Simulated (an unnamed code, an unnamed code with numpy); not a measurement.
# GaN: band edges against volume, part 3 of 3

How do the gap and the masses of GaN follow its volume? The cell was relaxed beforehand at this level; its volume lies 0.5 % over that of the starting entry.

unnamed code; DFT r2SCAN, scalar-relativistic, plane waves, PAW; PAW set soft_1.

So far, gap on the ground-state mesh (eV): step 2 (tighter thresholds) 2.35; step 8 (band edges, V/V0 = 1.02) 2.21; step 10 (band edges, V/V0 = 0.96) 2.64; step 12 (band edges, V/V0 = 1.04) 2.08; step 16 (band edges, V/V0 = 1.06) 1.95.

The database entry behind the starting cell differs from later determinations by our own check (about 0.3 % short, ideal inner coordinate), so it need not match the best structure at ambient conditions.

### Step 18. Band edges, V/V0 = 0.91

input.yaml reads:

```yaml
crystal:
  lattice:
    - [3.0843511956, 0.0, 0.0]
    - [-1.5421755978, 2.6711264896, 0.0]
    - [0.0, 0.0, 5.0241710799]
  atoms:
    - { symbol: Ga, position: [0.3333333333, 0.6666666667, -0.0007326356] }
    - { symbol: Ga, position: [0.6666666667, 0.3333333333, 0.4992673644] }
    - { symbol: "N", position: [0.3333333333, 0.6666666667, 0.3757326356] }
    - { symbol: "N", position: [0.6666666667, 0.3333333333, 0.8757326356] }
kpoints:
  mp_grid: { grid: [9, 9, 4] }
hamiltonian:
  xc: r2scan
  pseudopotentials: { kind: paw, paw: { folder: soft_1 } }
scf:
  occupations: { method: gaussian, width: 0.01 }
  n_extra_bands: 10
output:
  eigenvalues: true
  eigenstates:
    kpoints:
      - [0.0, 0.0, 0.0]
      - [0.003927118, -0.001963559, 0.0]
      - [0.0, 0.003400984, 0.0]
      - [0.0, 0.0, 0.006396973]
      - [0.002776892, 0.001016413, 0.0]
      - [0.002776892, -0.003793305, 0.0]
      - [0.002776892, -0.001388446, 0.004523343]
      - [0.002776892, -0.001388446, -0.004523343]
      [... 98 more points cut here ...]
basis:
  ecutwfc: 600.0
checkpoint:
  read: start.run
  write: ck
  compress: false
  write_wavefunctions: false
  write_every: 100000
```

The run is started by

```
$ dft run input.yaml --threads 4 --pin off --max-ram 9216MiB --backend cpu --events-out ev --progress --plain --runs-dir out
```

Numbers of over 12 decimals in the logs are rounded to 6 here.

Log:

```text
[...]
Crystal: 4 atoms, lattice volume = 41.393 Å³
Basis set: ecut = 600 eV, 1389 PW (Γ), exchange–correlation on 100×100×180 points (64 copies of the dense FFT grid, shifted against one another)
Bands: 28, of which v1, the nominal top of the filled ones, is band 18 counted from 1 (17 counted from 0)
Symmetry: 12 space group operations
[...]
k-points: 36 of 324 (time reversal used)
[...]
--- Band table (eV; the first three rows and the last of 36) ---
  k-point 0: bands = [... 14 lower, 9.7876, 10.9290, 10.9828, 10.9828, 13.9916, 16.4805, 21.5347, 22.1666, ... 6 higher]
  k-point 1: bands = [... 14 lower, 9.9560, 9.9560, 10.8014, 10.8014, 15.1503, 16.5800, 21.0976, 21.8498, ... 6 higher]
  k-point 2: bands = [... 14 lower, 10.3720, 10.3720, 10.3720, 10.3720, 16.4092, 16.4092, 20.7177, 20.7177, ... 6 higher]
  k-point 35: bands = [... 14 lower, 6.1624, 6.1624, 9.2546, 9.2546, 18.6056, 18.6056, 19.1177, 19.1177, ... 6 higher]
[key lines of the parts left out:]
SCF converged after 2 iterations
Free energy (F): -8352.519188 eV
Fermi energy:    12.487204 eV
```

Elapsed: 15 s, on 4 threads of Intel Xeon at 2.50GHz (Skylake/Cascade Lake), shared host; peak memory 0.52 GiB; 49 s of CPU time.

Principal masses from central differences at 0.008 and 0.03 1/Å; none where several bands meet, where no mass tensor could be fitted or where the gap at the point is too small for a parabola. Band extrema:

```tsv
band	point	k1	k2	k3	valleys in the zone	degeneracy	E - E_VBM (eV)	direct gap there (eV)	m1 (m_e)	m2 (m_e)	m3 (m_e)	DOS mass of one valley (m_e)	conductivity mass (m_e)	non-parabolicity (1/eV)
conduction	Γ	0	0	0	1	1	3.009	3.009	0.207	0.23	0.23	0.222	0.222	-
valence	Γ	0	0	0	1	2	0	3.009	-	-	-	-	-	-
```

The gap is 3.009 eV, +656 meV against the first member of the series.

### Step 19. Cell, V/V0 = 0.88

The cell differs from the one that the last finished run ended in (a 3.084 → 3.050 Å, b 3.084 → 3.050 Å, c 5.024 → 4.967 Å).

input.yaml reads:

```yaml
crystal:
  lattice:
    - [3.0503930784, 0.0, 0.0]
    - [-1.5251965392, 2.6417178975, 0.0]
    - [0.0, 0.0, 4.9673153333]
  atoms:
    - { symbol: Ga, position: [0.3333333333, 0.6666666667, -0.000889747] }
    - { symbol: Ga, position: [0.6666666667, 0.3333333333, 0.499110253] }
    - { symbol: "N", position: [0.3333333333, 0.6666666667, 0.375889747] }
    - { symbol: "N", position: [0.6666666667, 0.3333333333, 0.875889747] }
kpoints:
  mp_grid: { grid: [9, 9, 4] }
hamiltonian:
  xc: r2scan
  pseudopotentials: { kind: paw, paw: { folder: soft_1 } }
scf:
  occupations: { method: gaussian, width: 0.02 }
output:
  forces: true
  stress: true
  eigenvalues: true
basis:
  ecutwfc: 600.0
relax:
  adjacent_minimum: "off"
  f_tol: 0.001
  max_steps: 60
  cell: { stress_tol: 0.02, fix: [volume] }
```

Log:

```text
[...]
Crystal: 4 atoms, lattice volume = 40.028 Å³
Basis set: ecut = 600 eV, 1315 PW (Γ), exchange–correlation on 100×100×160 points (64 copies of the dense FFT grid, shifted against one another)
Bands: 22, of which v1, the nominal top of the filled ones, is band 18 counted from 1 (17 counted from 0)
Symmetry: 12 space group operations
[...]
--- Relaxed structure (5 steps of the walk, 5 accepted, 1 SCFs on fresh bases) ---
[...]
cell:  # Å, volume = 40.0280 Å³
    - [3.049784, 0, 0]
    - [-1.524892, 2.641191, 0]
    - [0, 0, 4.969299]
  atoms:
    - { symbol: Ga, position: [0.333333, 0.666667, -0.000656417] }
    - { symbol: Ga, position: [0.666667, 0.333333, 0.499344] }
    - { symbol: N, position: [0.333333, 0.666667, 0.375656] }
    - { symbol: N, position: [0.666667, 0.333333, 0.875656] }
[key lines of the parts left out:]
SCF converged after 4 iterations
Free energy (F): -8352.283514 eV
Fermi energy:    13.179044 eV
P = ⅓ Tr σ = 32.9668 GPa (329.668 kbar)
```

The job ended after 38 s (4 threads; peak memory 0.54 GiB; 92 s of CPU time).

The pressure is 32.97 GPa.

### Step 20. Band edges, V/V0 = 0.88

input.yaml reads:

```yaml
crystal:
  lattice:
    - [3.0497841607, 0.0, 0.0]
    - [-1.5248920803, 2.6411905592, 0.0]
    - [0.0, 0.0, 4.9692990727]
  atoms:
    - { symbol: Ga, position: [0.3333333333, 0.6666666667, -0.0006564169] }
    - { symbol: Ga, position: [0.6666666667, 0.3333333333, 0.4993435831] }
    - { symbol: "N", position: [0.3333333333, 0.6666666667, 0.3756564169] }
    - { symbol: "N", position: [0.6666666667, 0.3333333333, 0.8756564169] }
kpoints:
  mp_grid: { grid: [9, 9, 4] }
hamiltonian:
  xc: r2scan
  pseudopotentials: { kind: paw, paw: { folder: soft_1 } }
scf:
  occupations: { method: gaussian, width: 0.01 }
  n_extra_bands: 10
output:
  eigenvalues: true
  eigenstates:
    kpoints:
      - [0.0, 0.0, 0.0]
      - [0.003883106, -0.001941553, 0.0]
      - [0.0, 0.003362868, 0.0]
      - [0.0, 0.0, 0.006327108]
      - [0.00274577, 0.001005022, 0.0]
      - [0.00274577, -0.003750792, 0.0]
      - [0.00274577, -0.001372885, 0.004473941]
      - [0.00274577, -0.001372885, -0.004473941]
      [... 98 more points cut here ...]
basis:
  ecutwfc: 600.0
checkpoint:
  read: start.run
  write: ck
  compress: false
  write_wavefunctions: false
  write_every: 100000
```

Log:

```text
[...]
Crystal: 4 atoms, lattice volume = 40.028 Å³
Basis set: ecut = 600 eV, 1315 PW (Γ), exchange–correlation on 100×100×160 points (64 copies of the dense FFT grid, shifted against one another)
Bands: 28, of which v1, the nominal top of the filled ones, is band 18 counted from 1 (17 counted from 0)
Symmetry: 12 space group operations
[...]
k-points: 36 of 324 (time reversal used)
[...]
--- Band table (eV; the first three rows and the last of 36) ---
  k-point 0: bands = [... 14 lower, 10.3155, 11.4969, 11.5591, 11.5591, 14.7989, 17.2971, 22.3116, 22.9511, ... 6 higher]
  k-point 1: bands = [... 14 lower, 10.4909, 10.4909, 11.3706, 11.3706, 15.9426, 17.3940, 21.8698, 22.6281, ... 6 higher]
  k-point 2: bands = [... 14 lower, 10.9241, 10.9241, 10.9241, 10.9241, 17.2145, 17.2145, 21.4827, 21.4827, ... 6 higher]
  k-point 35: bands = [... 14 lower, 6.5400, 6.5400, 9.7506, 9.7506, 19.3818, 19.3818, 19.7777, 19.7777, ... 6 higher]
[key lines of the parts left out:]
SCF converged after 2 iterations
Free energy (F): -8352.283514 eV
Fermi energy:    13.179013 eV
```

Wall time 14 s (4 threads); peak memory 0.51 GiB.

Principal masses from central differences at 0.008 and 0.03 1/Å; none where several bands meet, where no mass tensor could be fitted or where the gap at the point is too small for a parabola. Band extrema:

```tsv
band	point	k1	k2	k3	valleys in the zone	degeneracy	E - E_VBM (eV)	direct gap there (eV)	m1 (m_e)	m2 (m_e)	m3 (m_e)	DOS mass of one valley (m_e)	conductivity mass (m_e)	non-parabolicity (1/eV)
conduction	Γ	0	0	0	1	1	3.24	3.24	0.22	0.245	0.245	0.237	0.236	-
valence	Γ	0	0	0	1	2	0	3.24	-	-	-	-	-	-
```

The gap is 3.240 eV, +887 meV against the first member of the series.

### Step 21. The series

This step: DFT r2SCAN, scalar-relativistic, plane waves, PAW; PAW set soft_1 (unnamed code with numpy post-processing).

Volume imposed, shape and ions relaxed. Series, by row:

```tsv
V/V0	strain of the first free axis	strain of the second free axis	pressure (GPa)	volume (Å³/atom)	gap (eV)	VBM	CBM	electron conductivity mass (m_e)	hole conductivity mass (m_e)	next valence level below the top (eV)
0.88	-	-	32.97	10.01	3.24	Γ	Γ	0.236	1.43	0.0622
0.91	-	-	22.65	10.35	3.009	Γ	Γ	0.222	1.46	0.0538
0.94	-	-	13.87	10.69	2.784	Γ	Γ	0.208	1.49	0.0473
0.96	-	-	8.75	10.92	2.637	Γ	Γ	0.199	1.51	0.0428
0.98	-	-	4.14	11.14	2.494	Γ	Γ	0.191	1.52	0.0389
1	-	-	0	11.37	2.352	Γ	Γ	0.182	1.54	0.036
1.02	-	-	-3.72	11.6	2.214	Γ	Γ	0.173	1.55	0.0333
1.04	-	-	-7.07	11.83	2.079	Γ	Γ	0.164	1.57	0.03
1.06	-	-	-10.08	12.05	1.946	Γ	Γ	0.156	1.58	0.0273
```

### Step 22. What came out

| Quantity | Value |
| --- | --- |
| V/V0 = 0.88 | gap 3.240 eV, electron conductivity mass 0.236 mₑ, pressure 33.0 GPa |
| V/V0 = 0.91 | gap 3.009 eV, electron conductivity mass 0.222 mₑ, pressure 22.6 GPa |
| V/V0 = 0.94 | gap 2.784 eV, electron conductivity mass 0.208 mₑ, pressure 13.9 GPa |
| V/V0 = 0.96 | gap 2.637 eV, electron conductivity mass 0.199 mₑ, pressure 8.8 GPa |
| V/V0 = 0.98 | gap 2.494 eV, electron conductivity mass 0.191 mₑ, pressure 4.1 GPa |
| V/V0 = 1 | gap 2.352 eV, electron conductivity mass 0.182 mₑ, pressure 0.0 GPa |
| V/V0 = 1.02 | gap 2.214 eV, electron conductivity mass 0.173 mₑ, pressure -3.7 GPa |
| V/V0 = 1.04 | gap 2.079 eV, electron conductivity mass 0.164 mₑ, pressure -7.1 GPa |
| V/V0 = 1.06 | gap 1.946 eV, electron conductivity mass 0.156 mₑ, pressure -10.1 GPa |

A parabola through the 5 volumes nearest rest with the conduction minimum at Γ gives dE_g/dlnV = -6.98 eV at V/V0 = 1, and the pressures give a bulk modulus of 197 GPa there, so the gap moves by 35 meV/GPa. The structure type is kept, and no dislocations or phase changes relieve the strain. Masses in the series are curvatures where the edge is a single band and thermal averages where it is degenerate or crowded, so they are not all alike in kind. Semilocal functionals usually give gaps that are too small, and light masses that are too light along with them. Spin–orbit coupling is left out, which can shift and split bands of the heavier elements. The PAW files were made for PBE, whichever functional acts on the valence electrons.

[Launcher and loader lines and one remark on files are left out of these logs.]

[Logs are printed without paths, hosts, clocks, repeated set-up lines and the standing remarks that a program may print on its own settings, such as how far it seeks lower states.]

[Hosts, paths, dates, database ids (printed as entryN), source tags and the programs' standing remarks are cut or masked in the printed files.]
